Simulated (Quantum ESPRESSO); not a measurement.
# Angle-resolved view of the (110) face of bcc Rb (4-atom slab), part 5 of 5

Wanted: the bands by layer, the work function or ionisation potential, and valence spectra of the (110) face of bcc Rb (4-atom slab).

Quantum ESPRESSO 7.5; DFT, PBEsol, plane waves, ultrasoft GBRV pseudopotentials, scalar-relativistic.

So far, work function, upper face (eV): step 4 (planar potential and vacuum level) 2.28.

**6. Bands by layer (continued)**

Peaks of A(k,E) at the labelled points: for each region the eleven nearest the zero at most, each over 6 % of that point's highest, and the highest may be left out; weight and spread sum the levels within three half widths or 0.3 eV, so near peaks share levels. Peaks of the spectral function, the first 40 of 110 rows:

```
point  weight on  E (eV)  A (1/eV)  weight near the peak  rms spread of levels (eV)
(½,0)      total    0.36     3.863                     1                          0
(½,0)      total     0.9     7.447                     5                      0.161
(½,0)      total    1.12     8.874                     5                      0.153
(½,0)      total    1.76     6.938                     2                      0.008
(½,0)      total    2.66     7.662                     4                      0.114
(½,0)      total    2.88     9.613                     6                      0.187
(½,0)      total    3.18     8.211                     3                      0.097
(½,0)      total    3.58     5.372                     4                      0.126
(½,0)        top    0.38     0.648                 0.145                          0
(½,0)        top    0.74     1.591                 0.734                      0.099
(½,0)        top    0.92     1.683                 1.225                      0.172
(½,0)        top    1.12     2.092                  1.03                      0.137
(½,0)        top    1.76     3.028                 0.914                      0.008
(½,0)        top    2.64     1.806                 1.067                      0.117
(½,0)        top    2.88     2.771                 1.483                      0.165
(½,0)        top    3.18     1.792                 0.683                      0.104
(½,0)     middle    0.36     1.306                 0.369                          0
(½,0)     middle    0.84     1.782                 1.228                      0.146
(½,0)     middle    1.12     2.867                 1.501                      0.157
(½,0)     middle    2.66      1.99                 0.699                      0.082
(½,0)     middle       3     1.675                 1.084                      0.116
(½,0)     middle    3.18     2.609                 0.971                      0.089
(½,0)     middle    3.56     1.505                 0.569                      0.087
    Γ      total   -1.88     3.475                     1                          0
    Γ      total   -1.54     3.556                     1                          0
    Γ      total   -0.98      3.42                     1                          0
    Γ      total   -0.28     3.355                     1                          0
    Γ      total    0.72     3.517                     1                          0
    Γ      total    1.12     3.583                     1                          0
    Γ      total     1.7     3.546                     1                          0
    Γ      total    2.44     6.958                     3                      0.106
    Γ      total    2.66     5.449                     4                      0.166
    Γ      total    2.82     5.005                     2                      0.086
    Γ      total    3.16     5.009                     3                      0.116
    Γ        top   -1.88     0.571                 0.147                          0
    Γ        top   -1.54     1.149                 0.338                          0
    Γ        top   -0.98     1.094                 0.324                          0
    Γ        top   -0.28     0.744                 0.218                          0
    Γ        top    0.72     1.051                 0.301                          0
    Γ        top    1.12     1.138                 0.327                          0
```

States with weight above 0.08 nearest the zero at (½,0) of the zone, within the window kept, -1.9 to 3.7 eV (levels that the program groups as degenerate share a row):

```
E (eV)  weight, total  weight, top  weight, middle
  0.36           1.00         0.14            0.37
  0.71           1.00         0.34            0.06
  0.84           1.00         0.13            0.39
  0.93           1.00         0.26            0.05
  1.12           1.00         0.15            0.52
  1.13           1.00         0.34            0.21
  1.27           1.00         0.15            0.33
  1.76           1.00         0.46            0.01
  1.77           1.00         0.45            0.02
  2.61           1.00         0.30            0.18
```

States with weight above 0.08 nearest the zero at Γ of the zone, within the window kept, -1.9 to 3.7 eV (levels that the program groups as degenerate share a row):

```
E (eV)  weight, total  weight, top  weight, middle
 -1.89           1.00         0.15            0.38
 -1.55           1.00         0.34            0.05
 -0.98           1.00         0.32            0.30
 -0.28           1.00         0.22            0.21
  0.72           1.00         0.30            0.15
  1.12           1.00         0.33            0.13
  1.70           1.00         0.18            0.14
  2.40           1.00         0.12            0.05
  2.46           1.00         0.19            0.21
  2.65           1.00         0.18            0.33
```

States with weight above 0.08 nearest the zero at (0,½) of the zone, within the window kept, -1.9 to 3.7 eV (levels that the program groups as degenerate share a row):

```
E (eV)  weight, total  weight, top  weight, middle
  0.06           2.00         0.25            0.82
  0.27           2.00         0.64            0.12
  0.92           2.00         0.63            0.59
  1.40           2.00         0.64            0.28
  1.81           2.00         0.57            0.29
  2.42           2.00         0.28            0.75
  2.71           2.00         0.80            0.06
```

States with weight above 0.08 nearest the zero at (½,½) of the zone, within the window kept, -1.9 to 3.7 eV (levels that the program groups as degenerate share a row):

```
E (eV)  weight, total  weight, top  weight, middle
  0.06           2.00         0.25            0.82
  0.27           2.00         0.64            0.12
  0.92           2.00         0.63            0.59
  1.40           2.00         0.64            0.28
  1.81           2.00         0.57            0.29
  2.42           2.00         0.28            0.75
  2.71           2.00         0.80            0.06
```

**7. Results**

```json
{"work function": "2.28 eV"}
```

**Reading.** The Fermi level of the (110) face of bcc Rb (4-atom slab) lies 2.28 eV below the vacuum. At 21.2 eV the valence spectrum has its highest listed peak within 10.8 eV at 0.1 eV (Rb 4d). The shell named is the one with most of the intensity, cross sections included, not always the one with most states there. In the main run, from 1486.7 eV towards hard X-rays the Rb 4s share grows by 20 points, as its cross section falls more slowly with photon energy than those of the shells it gains on. Small or evenly spaced maxima in the DOS and spectra can be ripples of the k-mesh or the slab's few quantum-well levels. The slab's own atoms span 11.9 Å, so bulk bands appear as a few quantum-well levels, and states of the two faces can mix.

Wall times in the study that this comes from, which may hold more runs than are used here (PBEsol, Rb, 4 atoms, cutoff 544.2 eV), on shared hosts:

| program | run | k-mesh | hardware | wall time |
| --- | --- | --- | --- | --- |
| Quantum ESPRESSO's pw.x | relaxation of atoms | 10×10×1 | 4 MPI ranks of Intel Xeon 6975P-C (Granite Rapids) | 3.7 min |
| Quantum ESPRESSO's pw.x | SCF | 14×14×1 | 4 MPI ranks of Intel Xeon 6975P-C (Granite Rapids) | 13 min |
| Quantum ESPRESSO's pp.x and average.x | post-processing | 14×14×1 | 1 thread of Intel Xeon 6975P-C (Granite Rapids) | 5 s |
| Quantum ESPRESSO's projwfc.x | projections | 14×14×1 | 4 MPI ranks of Intel Xeon 6975P-C (Granite Rapids) | 4.9 s |
| Quantum ESPRESSO's pw.x | bands at fixed density | – | 4 MPI ranks of Intel Xeon 6975P-C (Granite Rapids) | 2.3 min |

Each time is that of one step. Some steps read the files of earlier runs, which need not all be listed here.

[Logs are printed without paths, hosts, clocks, repeated set-up lines and the standing remarks that a program may print on its own settings, such as how far it seeks lower states.]

[Hosts, paths, dates, database ids (printed as entryN), source tags and the programs' standing remarks are cut or masked in the printed files.]

[Maps of the electrostatic potential energy from the unnamed code leave out the sawtooth potential of an applied field or a dipole correction, so their vacuum need not be flat; work functions include it.]
